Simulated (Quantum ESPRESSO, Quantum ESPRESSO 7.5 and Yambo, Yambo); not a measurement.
## Excitons of CdTe (F-43m) on ever denser meshes

How far does the k mesh set the exciton binding of CdTe (F-43m)?

Main program and level: Quantum ESPRESSO 7.5 and Yambo 5.3.0; PBE and many-body steps on it, plane waves.

### 1. Starting point

The structure is cubic, space group F-43m (No. 216). The conventional cell has a = 6.480 Å, b = 6.480 Å, c = 6.480 Å, α = 90.00°, β = 90.00°, γ = 90.00°. Nearest to Cd lie 4 Te at 2.81 Å. Nearest to Te lie 4 Cd at 2.81 Å. Farther neighbours and most contacts between anions are not listed.

The cell and positions come from the Crystallography Open Database and are kept as given unless a step says otherwise. Spin-orbit coupling is left out unless a step names it.

### 2. Empty states on the mesh, 4×4×4 mesh, 122 bands

This step: Quantum ESPRESSO 7.5; DFT, PBE, plane waves, norm-conserving pseudopotentials.

The sums over transitions need many empty states on a uniform mesh; this step solves for them.

File pw.in:

```
&control
  calculation = 'nscf'
  prefix = 'x'
  outdir = 'o'
  pseudo_dir = 'pseudo'
/
&system
  ibrav = 0
  nat = 2
  ntyp = 2
  ecutwfc = 94.0
  nbnd = 122
  force_symmorphic = .true.
/
&electrons
  conv_thr = 1e-9
  electron_maxstep = 80
  diago_full_acc = .true.
  diago_thr_init = 5e-6
/
ATOMIC_SPECIES
  Cd 112.41 Cd.upf
  Te 127.6 Te.upf
CELL_PARAMETERS angstrom
  0.0000000000 3.2400000000 3.2400000000
  3.2400000000 0.0000000000 3.2400000000
  3.2400000000 3.2400000000 0.0000000000
ATOMIC_POSITIONS crystal
  Cd 0.0000000000 0.0000000000 0.0000000000
  Te 0.2500000000 0.2500000000 0.2500000000
K_POINTS automatic
  4 4 4 0 0 0
```

Command:

```console
$ OMP_NUM_THREADS=1 mpirun -n 4 pw.x -nk 4 -in pw.in > pw.out
```

What it wrote:

```text
Program PWSCF v.7.5 starts

     This program is part of the open-source Quantum ESPRESSO suite
     for quantum simulation of materials; please cite
         "P. Giannozzi et al., J. Phys.:Condens. Matter 21 395502 (2009);
         "P. Giannozzi et al., J. Phys.:Condens. Matter 29 465901 (2017);
         "P. Giannozzi et al., J. Chem. Phys. 152 154105 (2020);
     in publications or presentations arising from this work. More details at

     Atomic positions and unit cell read from directory:
     o/x.save/

     Message from routine setup:
[...]
-150.4559-100.4824-100.4824-100.4824 -93.9054 -54.9603 -54.9602 -54.9602
[...]
50.0998  50.9654  50.9654  51.3953  52.8916  52.8916  53.7707  54.0719
     [... 4 further rows ...]
    71.9145  72.0256  72.7539  72.7539  73.8694  74.2684  75.0743  75.3252
    75.3253  76.1338

          k = 0.3536 0.0000 0.0000 (  7059 PWs)   bands (ev):

     [... further k-points ...]

     highest occupied, lowest unoccupied level (ev):     8.2696    9.0401

     XML data file, pseudopotentials, collected wavefunctions

=------------------------------------------------------------------------------=
   JOB DONE.
=------------------------------------------------------------------------------=
```

Elapsed: 21 s, on 4 MPI ranks of Arm Neoverse V1, shared host; peak memory 0.53 GiB; 84 s of CPU time.

This step gave:

```
gap                                                           : 0.7705 eV
k of the valence top                                          : 0, 0, 0
k of the conduction bottom                                    : 0, 0, 0
least direct gap                                              : 0.7705 eV
k points computed                                             : 8
lowest point of the top converged band, above the valence top : 65.9721 eV
```

On this mesh the gap is 0.770 eV.

The density comes from a self-consistent run that is not shown.

### 3. Conversion and set-up

This step: Yambo 5.3.0; conversion and set-up on PBE, plane waves, norm-conserving pseudopotentials.

The states are converted to the many-body program's format and the q mesh is built.

Command:

```console
$ (cd o/x.save; p2y > p2y.log; mv SAVE ../..); yambo > setup.log
```

What it wrote:

```text
 Yambo, version 5.3.0

 [02] CORE Variables Setup
 =========================

  [02.01] Unit cells
  ==================

  Cell kind             :  FCC
  Atoms in the cell     :  Cd  Te
  number of Cd atoms    :  1
  number of Te atoms    :  1

  List of atomic masses
  Mass of Cd    :  112.4100
  Mass of Te    :  127.6000

  List of atomic coordinates    : [cc]
  Cd1       :  0.000000  0.000000  0.000000  order 1
  Te1       :  3.061356  3.061356  3.061356  order 2

  Alat factors          :  6.122713  6.122713  6.122713 [a.u.]
  Direct lattice volume :  459.0517 [a.u.]
[...]
==========================================

 IBZ Q-points                                      :   8
 BZ  Q-points                                      :   64

 K/Q-points units:
 rlu = crystal or reduced units; cc = cartesian coordinates; iku = interal k-units

 Q [1]          [rlu]:  0.000000  0.000000  0.000000
 Q [2]          [rlu]: -0.71308E-17 -0.71308E-17  0.25000
 Q [3]          [rlu]:  0.14262E-16  0.14262E-16 -0.50000
[...]
Q [7]          [rlu]:  0.42627E-17 -0.50000     -0.50000
 Q [8]          [rlu]:  0.250000 -0.500000 -0.250000

  [03.01] X indexes
  =================

   [03.01.01] Sigma indexes
   ========================

 [06] Game Over & Game summary
```

### 4. Screening and self-energy, 4×4×4 mesh, 122 bands, screening to 149.7 eV

G0W0 replaces the xc potential by the self-energy, built once from these orbitals. Only a window of levels is corrected, while the sums run over the empty bands that the input names.

This step: G0W0 on PBE, plane waves, norm-conserving pseudopotentials.

File gw1.in:

```
HF_and_locXC
gw0
dyson
ppa
em1d
rim_cut
RandQpts= 1000000
RandGvec= 1 RL
EXXRLvcs= 94 Ry
VXCRLvcs= 376 Ry
Chimod= "HARTREE"
% BndsRnXp
 1 | 122 |
%
NGsBlkXp= 11 Ry
% LongDrXp
 1 | 1 | 1 |
%
% GbndRnge
 1 | 122 |
%
DysSolver= "n"
ExtendOut
PPAPntXp= 27.21138 eV
% QPkrange
 1 | 1 | 21 | 24 |
%
```

Command:

```console
$ OMP_NUM_THREADS=1 mpirun -n 4 yambo -F gw1.in -J gw1 -C gw1 > gw1.log
```

What it wrote:

```text
 Yambo, version 5.3.0

 [02] CORE Variables Setup
 =========================

  [... cell, symmetries and grids as in the set-up ...]

  [02.05] Energies & Occupations
  ==============================

  [X] === General ===
  [X] Electronic Temperature                        :  0.000000  0.000000 [eV K]
  [X] Bosonic    Temperature                        :  0.000000  0.000000 [eV K]
  [X] Finite Temperature mode                       : no
  [X] El. density                                   :  0.64683E+24 [cm-3]
[...]
Sx RL components                                 :   7239

   QP @ state[ 1 ] K range                          :  1  1
   QP @ state[ 1 ] b range                          :  21  24
   GF energies kind                                 : Perdew, Burke & Ernzerhof(X)+Perdew, Burke & Ernzerhof(C)
   GF WF`s kind                                     : Perdew, Burke & Ernzerhof(X)+Perdew, Burke & Ernzerhof(C)
   Xs energies kind                                 : Perdew, Burke & Ernzerhof(X)+Perdew, Burke & Ernzerhof(C)
   Xs WF`s kind                                     : Perdew, Burke & Ernzerhof(X)+Perdew, Burke & Ernzerhof(C)

 [11] Game Over & Game summary
```

Numbers from this step:

* G0W0 gap on the points computed: 1.533 eV
* starting gap on the mesh: 0.7705 eV
* k of the valence top: 0, 0, 0
* k of the conduction bottom: 0, 0, 0
* least direct G0W0 gap on the computed points: 1.533 eV

The gap on the mesh goes from 0.77 eV to 1.53 eV, a correction of +0.76 eV.

The gap opens by 0.762 eV; the next steps shift the empty bands rigidly by 0.762 eV.

### 5. Empty states on the mesh, 4×4×4 mesh, 37 bands

This step: Quantum ESPRESSO 7.5; DFT, PBE, plane waves, norm-conserving pseudopotentials.

pw.in, as its differences from that of step 2:

```diff
@@ -11,3 +11,3 @@
   ecutwfc = 94.0
-  nbnd = 122
+  nbnd = 37
   force_symmorphic = .true.
```

Command:

```console
$ OMP_NUM_THREADS=1 mpirun -n 4 pw.x -nk 4 -in pw.in > pw.out
```

What it wrote:

```text
[banner, memory and clock lines left out]
Program PWSCF v.7.5 starts

     Atomic positions and unit cell read from directory:
     o/x.save/

     Message from routine setup:
     using ibrav=0 with symmetry is DISCOURAGED, use correct ibrav instead

     G-vector sticks info

     bravais-lattice index     =            0
     lattice parameter (alat)  =       8.6588  a.u.
     unit-cell volume          =     459.0517 (a.u.)^3
     number of atoms/cell      =            2
     number of atomic types    =            2
     number of electrons       =        44.00
[...]
23.8590  23.8590  23.9008  24.4772  27.5736

          k =-0.3536-0.3536 0.3536 (  7120 PWs)   bands (ev):

  -150.4559-100.4824-100.4824-100.4824 -93.9054 -54.9603 -54.9602 -54.9602
[...]
0.2578   0.2578   0.6011   3.8511   7.4959   7.4959  10.0932  13.4800
    13.4800  15.3422  16.9106  18.6239  18.6239  19.7147  20.0071  20.0071
    24.2284  25.4430  25.4430  26.9030  27.1378

          k = 0.3536 0.0000 0.0000 (  7059 PWs)   bands (ev):

     [... further k-points ...]

     highest occupied, lowest unoccupied level (ev):     8.2696    9.0401

     XML data file, pseudopotentials, collected wavefunctions
```

The job ended after 3.9 s (4 MPI ranks; peak memory 0.33 GiB; 15 s of CPU time).

Numbers from this step:

```
gap                                                           : 0.7705 eV
k of the valence top                                          : 0, 0, 0
k of the conduction bottom                                    : 0, 0, 0
least direct gap                                              : 0.7705 eV
k points computed                                             : 8
lowest point of the top converged band, above the valence top : 16.06 eV
```

On this mesh the gap is 0.770 eV.

### 6. Conversion and set-up

This step: Yambo 5.3.0; conversion and set-up on PBE, plane waves, norm-conserving pseudopotentials.

Command:

```console
$ (cd o/x.save; p2y > p2y.log; mv SAVE ../..); yambo > setup.log
```

What it wrote:

```text
 Yambo, version 5.3.0

 [02] CORE Variables Setup
 =========================

  [02.01] Unit cells
  ==================

  Cell kind             :  FCC
  Atoms in the cell     :  Cd  Te
  number of Cd atoms    :  1
  number of Te atoms    :  1

  List of atomic masses
  Mass of Cd    :  112.4100
  Mass of Te    :  127.6000

  List of atomic coordinates    : [cc]
  Cd1       :  0.000000  0.000000  0.000000  order 1
  Te1       :  3.061356  3.061356  3.061356  order 2

  Alat factors          :  6.122713  6.122713  6.122713 [a.u.]
  Direct lattice volume :  459.0517 [a.u.]
[...]
==========================================

 IBZ Q-points                                      :   8
 BZ  Q-points                                      :   64

 K/Q-points units:
 rlu = crystal or reduced units; cc = cartesian coordinates; iku = interal k-units

 Q [1]          [rlu]:  0.000000  0.000000  0.000000
 Q [2]          [rlu]: -0.71308E-17 -0.71308E-17  0.25000
 Q [3]          [rlu]:  0.14262E-16  0.14262E-16 -0.50000
[...]
Q [7]          [rlu]:  0.42627E-17 -0.50000     -0.50000
 Q [8]          [rlu]:  0.250000 -0.500000 -0.250000

  [03.01] X indexes
  =================

   [03.01.01] Sigma indexes
   ========================

 [06] Game Over & Game summary
```

Hardware: 1 MPI rank.

(Part 1 of 4 ends here.)

[Paths, hosts, dates, memory and timing lines, banners, echoed tables and standing remarks are left out of the program output.]

[Logs are printed without paths, hosts, clocks, repeated set-up lines and the standing remarks that a program may print on its own settings, such as how far it seeks lower states.]

[Runs of the session that timed out or met a known fault of the program may be left out.]

[Hosts, paths, dates, database ids (printed as entryN), source tags and the programs' standing remarks are cut or masked in the printed files.]
